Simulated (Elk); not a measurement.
# Cost against accuracy in the optics of CaO (Lime)

Settings are changed, step by step, from a base run on CaO (Lime).

Program: Elk 11.2.3 (patched build). Level of theory: DFT, LDA, all-electron APW+lo, Dirac cores, scalar-relativistic bands, independent-particle optical response without local fields. Results are calculated unless marked as measured.

**1. The starting structure**

Symmetry: Fm-3m, No. 225, cubic system. Conventional cell: a = 4.813 Å, b = 4.813 Å, c = 4.813 Å, α = 90.00°, β = 90.00°, γ = 90.00°. Nearest to Ca lie 6 O at 2.41 Å. Nearest to O lie 6 Ca at 2.41 Å. Farther neighbours and most contacts between anions are not listed.

**2. Ground state**

First the ground state: is it a metal or has it a gap?

This step: DFT, LDA, all-electron APW+lo, Dirac cores, scalar-relativistic bands, ground state (Elk 11.2.3 (patched build)).

elk.in

```
tasks
  0
  120

xctype
  3

nempty
  12

lorbcnd
  .true.

rgkmax
  7.0

swidth
  0.0018375

maxscl
  100

epsengy
  1e-05

sppath
  './'

avec
  0.000000000000 4.547625918912 4.547625918912
  4.547625918912 0.000000000000 4.547625918912
  4.547625918912 4.547625918912 0.000000000000

atoms
  2
  'Ca.in'
  1
  0.000000000000 0.000000000000 0.000000000000   0.000 0.000 0.000
  'O.in'
  1
  0.500000000000 0.500000000000 0.500000000000   0.000 0.000 0.000

ngridk
  11 11 11
```

The run is started by

```sh
$ OMP_NUM_THREADS=4 elk
```

Numbers of over 12 decimals in the logs are rounded to 6 here.

Output:

```text
┌─────────────────────────┐
│ Elk code version 11.2.3 │
└─────────────────────────┘

All units are atomic (Hartree, Bohr, etc.)

┌─────────────────────────────────────────────────┐
│ Ground-state run starting from atomic densities │
└─────────────────────────────────────────────────┘

Lattice vectors :
   0.000000000       4.547625919       4.547625919
   4.547625919       0.000000000       4.547625919
   4.547625919       4.547625919       0.000000000

Reciprocal lattice vectors :
 -0.6908203774      0.6908203774      0.6908203774
[...]
Charges :
 core                        :    12.00000000
 valence                     :    16.00000000
 interstitial                :    2.056684772
 muffin-tins (core leakage)
  species : 1 (Ca)
   atom 1                    :    18.30141558     ( -0.3473784297E-05)
  species : 2 (O)
   atom 1                    :    7.641899647     ( -0.4514212351E-05)
 total in muffin-tins        :    25.94331523
 total calculated charge     :    27.99999358
 total charge                :    28.00000000
 error                       :   0.6417854333E-05

┌──────────────────────────────┐
│ Self-consistent loop stopped │
└──────────────────────────────┘

Wrote STATE.OUT
[key lines of the parts left out:]
total energy                :     -753.73682080728
```

It took 5 s on 4 threads of Arm Neoverse V2, shared host; peak memory 0.08 GiB.

Read-outs, printed or worked out from the files:

- total energy: -753.7 Ha
- Fermi energy: 4.487 eV
- DOS at the Fermi level: 2.00e-9 states/eV/cell
- gap on the k-mesh: 3.626 eV
- direct gap on the mesh: 4.009 eV

There is a gap, 3.63 eV on this mesh (points off the mesh can give less), so no carriers' term is needed.

**3. Independent particles**

With the density converged, the vertical transitions are summed over the zone.

This step: DFT, LDA, all-electron APW+lo, Dirac cores, scalar-relativistic bands, independent-particle optical response without local fields (Elk 11.2.3 (patched build)).

elk.in, as its differences from that of step 2:

```diff
@@ -1,4 +1,6 @@
 tasks
-  0
-  120
+  121
+
+optcomp
+  1 1
 
@@ -17,9 +19,7 @@
 swidth
-  0.0018375
+  0.0055124
 
-maxscl
-  100
-
-epsengy
-  1e-05
+wplot
+  400 100 0
+  0.0 0.58799
```

The run is started by

```sh
$ OMP_NUM_THREADS=4 elk
```

Output:

```text
┌─────────────────────────────────┐
│ Elk code version 11.2.3 started │
└─────────────────────────────────┘

┌────────────────────┐
│ Current task : 121 │
└────────────────────┘

Info(dielectric):
 dielectric tensor written to EPSILON_ij.OUT
 optical conductivity written to SIGMA_ij.OUT
 for components
  i = 1, j = 1

┌──────────────────┐
│ Elk code stopped │
└──────────────────┘
```

Run time: 1.1 s. Hardware: 4 threads; peak memory 0.03 GiB; 4.2 s of CPU time.

Read-outs, printed or worked out from the files:

- electronic dielectric constant ε∞, mean over x, y and z (by symmetry where fewer were run): 3.737
- main peak of Im epsilon, first axis: 10.24 eV
- centre of weight of the strongest loss peak in the window: 12.82 eV

The Im ε, E ∥ x has structure finer than the step of the table below, so its rows give means over 0.5 eV, whole bins alone (the curve runs from 0 to 16.0 eV). Peaks (eV: height): 6.56: 3.58, 8.52: 4.48, 10.24: 4.56, 15.08: 1.84.

Values under the direct gap are tails of Lorentzian lines. Im ε, E ∥ x against photon energy; means over each step:

```tsv
photon energy (eV)	Im ε, E ∥ x
0.5	0.00714
1.0	0.0149
1.5	0.0242
2.0	0.0363
2.5	0.0542
3.0	0.0858
3.5	0.169
4.0	0.624
4.5	1.60
5.0	2.29
5.5	2.69
6.0	2.99
6.5	3.34
7.0	3.24
7.5	3.32
8.0	3.58
8.5	4.24
9.0	3.83
9.5	3.15
10.0	4.06
10.5	4.23
11.0	2.58
11.5	1.91
12.0	1.45
12.5	0.852
13.0	0.494
13.5	0.515
14.0	0.532
14.5	1.07
15.0	1.61
15.5	1.22
```

**4. RPA with local fields**

Local fields let the induced charge screen the field inside the cell, which as a rule lowers ε, most along directions where the density is uneven.

This step: DFT, LDA, all-electron APW+lo, Dirac cores, scalar-relativistic bands, RPA, optical limit (Elk 11.2.3 (patched build)).

elk.in, as its differences from that of step 3:

```diff
@@ -1,3 +1,9 @@
 tasks
-  121
+  320
+
+fxctype
+  1
+
+gmaxrf
+  1.9
```

The run is started by

```sh
$ OMP_NUM_THREADS=4 elk
```

Output:

```text
┌─────────────────────────────────┐
│ Elk code version 11.2.3 started │
└─────────────────────────────────┘

┌────────────────────┐
│ Current task : 320 │
└────────────────────┘

Info(tddftlr):
 Dielectric tensor written to EPSILON_TDDFT_ij.OUT
 Inverse written to EPSINV_TDDFT_ij.OUT
 Macroscopic part written to EPSM_TDDFT_ij.OUT
 for components
  i = 1, j = 1

 Faraday angle parameters Δδ and Δβ written to FARADAY.OUT
 MOKE Kerr angle written to KERR_TDDFT.OUT
 Magnetic linear dichroism (MLD) spectrum written to MLD.OUT

 Note that the q-vector is zero and therefore the head of the
 tensor is a 3 × 3 matrix and the wings are 3 × ngrf matrices

┌──────────────────┐
│ Elk code stopped │
└──────────────────┘
```

It took 43 s on 4 threads; peak memory 0.04 GiB.

This step gave:

| Quantity | Value |
| --- | --- |
| electronic dielectric constant ε∞, mean over x, y and z (by symmetry where fewer were run) | 3.529 |
| centre of weight of the strongest loss peak in the window | 12.88 eV |

The runs together. The Im ε by photon energy; read off at these points:

```tsv
photon energy (eV)	base run	RPA with local fields
0.00	0	-
0.50	0.00711	0.00646
1.00	0.0149	0.0135
1.50	0.0241	0.0218
2.00	0.0361	0.0326
2.50	0.0537	0.0484
3.00	0.0842	0.0754
3.50	0.158	0.140
4.00	0.646	0.562
4.50	1.69	1.47
5.00	2.52	2.29
5.50	3.06	2.66
5.56	3.15	2.79
6.00	2.99	2.72
6.50	3.46	3.15
6.56	3.58	3.28
7.00	3.13	2.90
7.50	3.34	3.07
8.00	3.64	3.42
8.50	4.46	4.16
9.00	3.97	3.81
9.50	3.18	3.03
10.00	4.21	4.07
10.24	4.56	4.44
10.50	4.35	4.30
11.00	2.36	2.41
11.50	1.81	1.83
12.00	1.41	1.43
12.50	0.853	0.875
13.00	0.472	0.467
13.50	0.571	0.546
14.00	0.522	0.486
14.50	1.05	0.982
15.00	1.74	1.69
15.50	1.14	1.22
```

ε∞ goes from 3.74 to 3.53, the main peak stays at 10.2 eV and the centre of weight of the strongest loss peak goes from 12.8 to 12.9 eV, at 8.0 times the base run's time with the bands' step included (this step alone took 43 s, against 1.1 s).

**5. Ground state with PBE**

The potential changes, so the ground state is converged anew from the last density.

This step: DFT, PBE, all-electron APW+lo, Dirac cores, scalar-relativistic bands, ground state (Elk 11.2.3 (patched build)).

elk.in, as its differences from that of step 4:

```diff
@@ -1,15 +1,7 @@
 tasks
-  320
-
-fxctype
   1
-
-gmaxrf
-  1.9
-
-optcomp
-  1 1
+  120
 
 xctype
-  3
+  20
 
@@ -25,7 +17,9 @@
 swidth
-  0.0055124
+  0.0018375
 
-wplot
-  400 100 0
-  0.0 0.58799
+maxscl
+  100
+
+epsengy
+  1e-05
```

The run is started by

```sh
$ OMP_NUM_THREADS=4 elk
```

Output:

```text
uclear-nuclear             :     -136.11995488062
 electron-nuclear            :     -1537.7717897768
 Hartree                     :      204.67149551595
 Madelung                    :     -902.87885927540
 xc potential                :     -56.998070948348
 exchange                    :     -43.628356900197
 correlation                 :     -1.097529
 electron entropic           :    -0.38826099926873E-11
 total energy                :     -755.21570791066

Density of states at Fermi energy :   0.5440673152E-07
[...]
Charges :
 core                        :    12.00000000
 valence                     :    16.00000000
 interstitial                :    2.025798966
 muffin-tins (core leakage)
  species : 1 (Ca)
   atom 1                    :    18.29442362     ( -0.1985508309E-06)
  species : 2 (O)
   atom 1                    :    7.679777410     ( -0.2725097628E-06)
 total in muffin-tins        :    25.97420103
 total calculated charge     :    27.99998216
 total charge                :    28.00000000
 error                       :   0.1783929613E-04

┌──────────────────────────────┐
│ Self-consistent loop stopped │
└──────────────────────────────┘

Wrote STATE.OUT
[key lines of the parts left out:]
total energy                :     -755.79458712500
```

Elapsed: 6.1 s, on 4 threads; peak memory 0.08 GiB.

This step gave:

```
total energy           : -755.8 Ha
Fermi energy           : 4.832 eV
gap on the k-mesh      : 3.845 eV
direct gap on the mesh : 4.224 eV
```

With PBE the gap on the mesh is 3.84 eV, against 3.63 eV in the first ground state.

**6. Functional PBE**

Another local or semilocal functional on the same cell shows how much of the result is the choice of functional.

This step: DFT, PBE, all-electron APW+lo, Dirac cores, scalar-relativistic bands, independent-particle optical response without local fields (Elk 11.2.3 (patched build)).

elk.in, as its differences from that of step 5:

```diff
@@ -1,4 +1,6 @@
 tasks
-  1
-  120
+  121
+
+optcomp
+  1 1
 
@@ -17,9 +19,7 @@
 swidth
-  0.0018375
+  0.0055124
 
-maxscl
-  100
-
-epsengy
-  1e-05
+wplot
+  400 100 0
+  0.0 0.58799
```

The run is started by

```sh
$ OMP_NUM_THREADS=4 elk
```

Output:

```text
┌─────────────────────────────────┐
│ Elk code version 11.2.3 started │
└─────────────────────────────────┘

Info(readinput): the functional depends on the density's gradient
 muffin-tin radial points multiplied by    2.00000
 (not where nrmtscf is given)

┌────────────────────┐
│ Current task : 121 │
└────────────────────┘

Info(dielectric):
 dielectric tensor written to EPSILON_ij.OUT
 optical conductivity written to SIGMA_ij.OUT
 for components
  i = 1, j = 1

┌──────────────────┐
│ Elk code stopped │
└──────────────────┘
```

Elapsed: 1.1 s, on 4 threads; peak memory 0.03 GiB.

This step gave:

* electronic dielectric constant ε∞, mean over x, y and z (by symmetry where fewer were run): 3.590
* main peak of Im epsilon, first axis: 10.29 eV
* centre of weight of the strongest loss peak in the window: 12.90 eV

The Im ε has structure finer than the step of the table below, so its rows give means over 0.5 eV, whole bins alone (the curve runs from 0 to 16.0 eV). Peaks (eV: height): base run 6.56: 3.58, 8.52: 4.48, 10.24: 4.56, 15.08: 1.84; functional PBE 6.76: 3.46, 8.68: 4.41, 10.28: 4.52, 15.32: 1.78.

The runs together. The Im ε by photon energy; means over each step:

```tsv
photon energy (eV)	base run	functional PBE
0.5	0.00714	0.00622
1.0	0.0149	0.0130
1.5	0.0242	0.0208
2.0	0.0363	0.0309
2.5	0.0542	0.0450
3.0	0.0858	0.0679
3.5	0.169	0.116
4.0	0.624	0.337
4.5	1.60	1.17
5.0	2.29	1.97
5.5	2.69	2.34
6.0	2.99	2.86
6.5	3.34	3.01
7.0	3.24	3.25
7.5	3.32	3.07
8.0	3.58	3.53
8.5	4.24	3.96
9.0	3.83	4.10
9.5	3.15	3.18
10.0	4.06	3.83
10.5	4.23	4.29
11.0	2.58	2.79
11.5	1.91	1.95
12.0	1.45	1.49
12.5	0.852	0.907
13.0	0.494	0.473
13.5	0.515	0.502
14.0	0.532	0.407
14.5	1.07	0.732
15.0	1.61	1.28
15.5	1.22	1.43
```

ε∞ goes from 3.74 to 3.59, the main peak goes from 10.2 to 10.3 eV and the centre of weight of the strongest loss peak goes from 12.8 to 12.9 eV, at about the same cost with the bands' step included (this step alone took 1.1 s, against 1.1 s).

**7. Ground state with TB-mBJ**

This step: DFT, mBJ, all-electron APW+lo, Dirac cores, scalar-relativistic bands, ground state (Elk 11.2.3 (patched build)).

elk.in, as its differences from that of step 6:

```diff
@@ -1,9 +1,10 @@
 tasks
-  121
-
-optcomp
-  1 1
+  1
+  120
 
 xctype
-  20
+  100 208 12
+
+metagga
+  .true.
 
@@ -19,7 +20,9 @@
 swidth
-  0.0055124
+  0.0018375
 
-wplot
-  400 100 0
-  0.0 0.58799
+maxscl
+  100
+
+epsengy
+  1e-05
```

The run is started by

```sh
$ OMP_NUM_THREADS=4 elk
```

Output:

```text
      205.06958498466
 Madelung                    :     -904.41326197515
 xc potential                :     -59.212686910809
 exchange                    :      0.000000
 correlation                 :      0.000000
 electron entropic           :    -0.38941450521784E-11
 total energy                :     -709.74996957411

Density of states at Fermi energy :   0.5440805112E-07
 (states/Hartree/unit cell)

Estimated indirect band gap :   0.1418504040
 from k-point 1 to k-point 35
Estimated direct band gap   :   0.1557661652
 at k-point 35
[...]
valence                     :    16.00000000
 interstitial                :    1.853403232
 muffin-tins (core leakage)
  species : 1 (Ca)
   atom 1                    :    18.26172481     ( -0.6441512213E-08)
  species : 2 (O)
   atom 1                    :    7.884871960     ( -0.2609488625E-07)
 total in muffin-tins        :    26.14659677
 total calculated charge     :    27.99999212
 total charge                :    28.00000000
 error                       :   0.7883967058E-05

Tran-Blaha '09 constant c :    1.406468169

┌──────────────────────────────┐
│ Self-consistent loop stopped │
└──────────────────────────────┘

Wrote STATE.OUT
[key lines of the parts left out:]
total energy                :     -710.66285764402
```

The job ended after 19 s (4 threads; peak memory 0.14 GiB).

This step gave:

| Item | Value |
| --- | --- |
| Fermi energy | 5.753 eV |
| gap on the k-mesh | 5.388 eV |
| direct gap on the mesh | 5.721 eV |

With TB-mBJ the gap on the mesh is 5.39 eV, against 3.63 eV in the first ground state.

**8. Functional TB-mBJ**

TB-mBJ opens gaps towards measured values at semilocal cost, and tends to narrow the bands.

This step: DFT, mBJ, all-electron APW+lo, Dirac cores, scalar-relativistic bands, independent-particle optical response without local fields (Elk 11.2.3 (patched build)).

elk.in, as its differences from that of step 7:

```diff
@@ -1,4 +1,6 @@
 tasks
-  1
-  120
+  121
+
+optcomp
+  1 1
 
@@ -20,9 +22,7 @@
 swidth
-  0.0018375
+  0.0055124
 
-maxscl
-  100
-
-epsengy
-  1e-05
+wplot
+  400 100 0
+  0.0 0.58799
```

The run is started by

```sh
$ OMP_NUM_THREADS=4 elk
```

Output:

```text
┌─────────────────────────────────┐
│ Elk code version 11.2.3 started │
└─────────────────────────────────┘

Info(readinput): parameters set by metagga option
 lmaxi : 2
 gmaxvr :    16.00000000
 nrmtscf :    3.000000000
 msmgmt : 4
 epspot :    1000000.000
 epsengy :   0.1000000000E-05
 rminall :   0.1000000000E-04

┌────────────────────┐
│ Current task : 121 │
└────────────────────┘

Info(dielectric):
 dielectric tensor written to EPSILON_ij.OUT
 optical conductivity written to SIGMA_ij.OUT
 for components
  i = 1, j = 1

┌──────────────────┐
│ Elk code stopped │
└──────────────────┘
```

Wall time 1.2 s (4 threads); peak memory 0.04 GiB.

This step gave:

- electronic dielectric constant ε∞, mean over x, y and z (by symmetry where fewer were run): 2.861
- main peak of Im epsilon, first axis: 10.54 eV
- centre of weight of the strongest loss peak in the window: 13.13 eV

TB-mBJ gaps from this build of Elk lie 0.1 to 0.25 eV off published all-electron values in test cases.

The Im ε has structure finer than the step of the table below, so its rows give means over 0.5 eV, whole bins alone (the curve runs from 0 to 16.0 eV). Peaks (eV: height): base run 6.56: 3.58, 8.52: 4.48, 10.24: 4.56, 15.08: 1.84; functional TB-mBJ 7.96: 2.74, 10.52: 5.31.

The runs together. The Im ε by photon energy; means over each step:

```tsv
photon energy (eV)	base run	functional TB-mBJ
0.5	0.00714	0.00269
1.0	0.0149	0.00550
1.5	0.0242	0.00856
2.0	0.0363	0.0120
2.5	0.0542	0.0162
3.0	0.0858	0.0214
3.5	0.169	0.0283
4.0	0.624	0.0383
4.5	1.60	0.0544
5.0	2.29	0.0873
5.5	2.69	0.230
6.0	2.99	0.797
6.5	3.34	1.18
7.0	3.24	1.72
7.5	3.32	1.94
8.0	3.58	2.41
8.5	4.24	2.59
9.0	3.83	3.07
9.5	3.15	4.31
10.0	4.06	4.65
10.5	4.23	4.99
11.0	2.58	3.51
11.5	1.91	2.54
12.0	1.45	1.66
12.5	0.852	0.843
13.0	0.494	0.499
13.5	0.515	0.363
14.0	0.532	0.324
14.5	1.07	0.405
15.0	1.61	0.326
15.5	1.22	0.293
```

ε∞ goes from 3.74 to 2.86, the main peak goes from 10.2 to 10.5 eV and the centre of weight of the strongest loss peak goes from 12.8 to 13.1 eV, at 3.4 times the base run's time with the bands' step included (this step alone took 1.2 s, against 1.1 s).

**9. RPA with local fields, TB-mBJ**

The induced potential is part of this response.

This step: DFT, mBJ, all-electron APW+lo, Dirac cores, scalar-relativistic bands, RPA, optical limit (Elk 11.2.3 (patched build)).

elk.in, as its differences from that of step 8:

```diff
@@ -1,3 +1,9 @@
 tasks
-  121
+  320
+
+fxctype
+  1
+
+gmaxrf
+  1.9
```

The run is started by

```sh
$ OMP_NUM_THREADS=4 elk
```

Output:

```text
┌─────────────────────────────────┐
│ Elk code version 11.2.3 started │
└─────────────────────────────────┘

Info(readinput): parameters set by metagga option
 lmaxi : 2
 gmaxvr :    16.00000000
 nrmtscf :    3.000000000
 msmgmt : 4
 epspot :    1000000.000
 epsengy :   0.1000000000E-05
 rminall :   0.1000000000E-04

┌────────────────────┐
│ Current task : 320 │
└────────────────────┘

Info(tddftlr):
 Dielectric tensor written to EPSILON_TDDFT_ij.OUT
 Inverse written to EPSINV_TDDFT_ij.OUT
 Macroscopic part written to EPSM_TDDFT_ij.OUT
 for components
  i = 1, j = 1

 Faraday angle parameters Δδ and Δβ written to FARADAY.OUT
 MOKE Kerr angle written to KERR_TDDFT.OUT
 Magnetic linear dichroism (MLD) spectrum written to MLD.OUT

 Note that the q-vector is zero and therefore the head of the
 tensor is a 3 × 3 matrix and the wings are 3 × ngrf matrices

┌──────────────────┐
│ Elk code stopped │
└──────────────────┘
```

Elapsed: 73 s, on 4 threads; peak memory 0.08 GiB.

This step gave:

* electronic dielectric constant ε∞, mean over x, y and z (by symmetry where fewer were run): 2.688
* main peak of Im epsilon, first axis: 10.56 eV
* centre of weight of the strongest loss peak in the window: 13.22 eV

TB-mBJ gaps from this build of Elk lie 0.1 to 0.25 eV off published all-electron values in test cases.

(Continued in part 2 of 2.)

[Machine, clock and banner lines and Python warnings are left out of the logs.]

[Logs are printed without paths, hosts, clocks, repeated set-up lines and the standing remarks that a program may print on its own settings, such as how far it seeks lower states.]

[Hosts, paths, dates, database ids (printed as entryN), source tags and the programs' standing remarks are cut or masked in the printed files.]
